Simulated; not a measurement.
```cif
data_snp
_symmetry_space_group_name_H-M 'Fm-3m'
_symmetry_Int_Tables_number 225
_cell_length_a 5.4488
_cell_length_b 5.4488
_cell_length_c 5.4488
_cell_angle_alpha 90.000
_cell_angle_beta 90.000
_cell_angle_gamma 90.000
_cell_volume 161.77
loop_
_atom_site_label
_atom_site_type_symbol
_atom_site_symmetry_multiplicity
_atom_site_Wyckoff_symbol
_atom_site_fract_x
_atom_site_fract_y
_atom_site_fract_z
_atom_site_occupancy
Sn1 Sn 4 b 0.50000 0.00000 0.00000 1
P1 P 4 a 0.00000 0.00000 0.00000 1
_calc_subject 'SnP (Fm-3m): from the cell to its phonons'
_calc_method 'DFT PBEsol+D3(BJ), scalar-relativistic, plane waves, PAW'
_calc_program 'unnamed code'
_calc_settings_of_one_run 'cutoff 420 eV, 12×12×12 k-mesh, 4×4×4 q-mesh, Methfessel-Paxton occupations, smearing width 0.15 eV'
_calc_cost '4 runs, 7.5 min in all on 4 threads of Arm Neoverse N1, shared host (the runs of this entry)'
_calc_notes 'The program’s warnings: eigensolver not converged. With no gap, or one that is small against the smearing, the frequencies hang on the k mesh and the smearing, most of all near Kohn anomalies. The phonon runs are without spin polarisation, although the cell has an odd electron count. Spin-orbit coupling is left out, which can matter for the heavy elements here. A phonon run warned that its eigensolver left some bands unconverged in a pass. In the phonons the program treats the change of the C6 weights of the dispersion term with coordination only in part. These are harmonic frequencies at zero temperature: anharmonic shifts, linewidths and thermal expansion are left out.'
_calc_space_group_after_relaxation_within_0p01_a 'Fm-3m'
_calc_volume_per_atom '20.2 Å³'
_calc_electronic_character 'no gap on this mesh'
_calc_highest_optical_mode_at_the_zone_centre_no_lo_to_term '159 cm⁻¹'
_calc_lowest_optical_zone_centre_mode '159 cm⁻¹'
_calc_lowest_mode_on_the_q_mesh_acoustic_modes_at_gamma_apart '54.4 cm⁻¹'
_calc_highest_frequency_on_the_path_or_at_a_solved_wavevector '278 cm⁻¹'
_calc_zero_point_energy_per_atom '31.4 meV'
_calc_heat_capacity_at_300_k '23.4 J/(mol atoms K)'
_calc_vibrational_entropy_at_300_k '33.7 J/(mol atoms K)'
_calc_debye_temperature_second_moment '340 K'
_calc_imaginary_modes_on_the_4x4x4_q_mesh 'none'
```

[Logs are printed without paths, hosts, clocks, repeated set-up lines and the standing remarks that a program may print on its own settings, such as how far it seeks lower states.]

[Hosts, paths, dates, database ids (printed as entryN), source tags and the programs' standing remarks are cut or masked in the printed files.]
